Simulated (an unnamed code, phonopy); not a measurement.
Records of electronic-structure calculations.

### KCl (Sylvite, Fm-3m): thermal expansion from first principles

It takes space group Fm-3m (No. 225, cubic). The conventional cell has a = 6.293 Å, b = 6.293 Å, c = 6.293 Å, α = 90.00°, β = 90.00°, γ = 90.00°. K has 6 Cl at 3.15 Å nearest. Cl has 6 K at 3.15 Å nearest. Farther neighbours and most contacts between anions are not listed.

```xyz
2
Lattice="0.0000 3.1465 3.1465 3.1465 0.0000 3.1465 3.1465 3.1465 0.0000" Properties=species:S:1:pos:R:3 pbc="T T T"
K     0.0000    0.0000    0.0000
Cl    3.1465    3.1465    3.1465
```

```yaml
method: DFT r2SCAN, scalar-relativistic, plane waves, PAW
program: the unnamed code and phonopy 4.10.0
settings_of_one_run: cutoff 580 eV, 8×8×8 k-mesh, fixed occupations, search for lower states off, highest temperature 800 K, menu sort level, 4×4×4 q-mesh, PAW set soft 2
cost: 4 runs, 55 min in all on 8 threads of Arm Neoverse V1, shared host (the runs of this entry)
notes: The program’s warnings: thermal expansion settings. Between 298.15 and 800 K the bulk modulus falls by 63 % and the Grüneisen parameter grows; in this range the quasi-harmonic approximation, which lacks anharmonicity at fixed volume, tends to overshoot.
settings_of_these_figures: r2SCAN, 580 eV, k 8×8×8, q 4×4×4
volume_expansion_coefficient_at_298_k: 130.2 1e-6/K
c_p_at_298_k: 25.84 J/mol-atom/K
entropy_at_298_k: 42.31 J/mol-atom/K
isothermal_bulk_modulus_at_298_k: 15.50 GPa
grueneisen_parameter_at_298_k: 1.615
volume_at_298_k: 32.31 Å³/atom
principal_linear_expansion_coefficients_at_298_k: 43.41, 43.41, 43.41 1e-6/K
```

Near room temperature KCl (Sylvite) expands by 130 × 10⁻⁶/K in volume by r2SCAN, with C_P = 25.8 J/(mol K) per mole of atoms and B_T = 15.5 GPa. At some temperatures (first at 800 K) the program's own estimate of the fit error is large against the linear coefficients, so those rows are unreliable.

[Logs are printed without paths, hosts, clocks, repeated set-up lines and the standing remarks that a program may print on its own settings, such as how far it seeks lower states.]

[Hosts, paths, dates, database ids (printed as entryN), source tags and the programs' standing remarks are cut or masked in the printed files.]

[A step with changed settings may run another functional than the one named; its input shows which.]
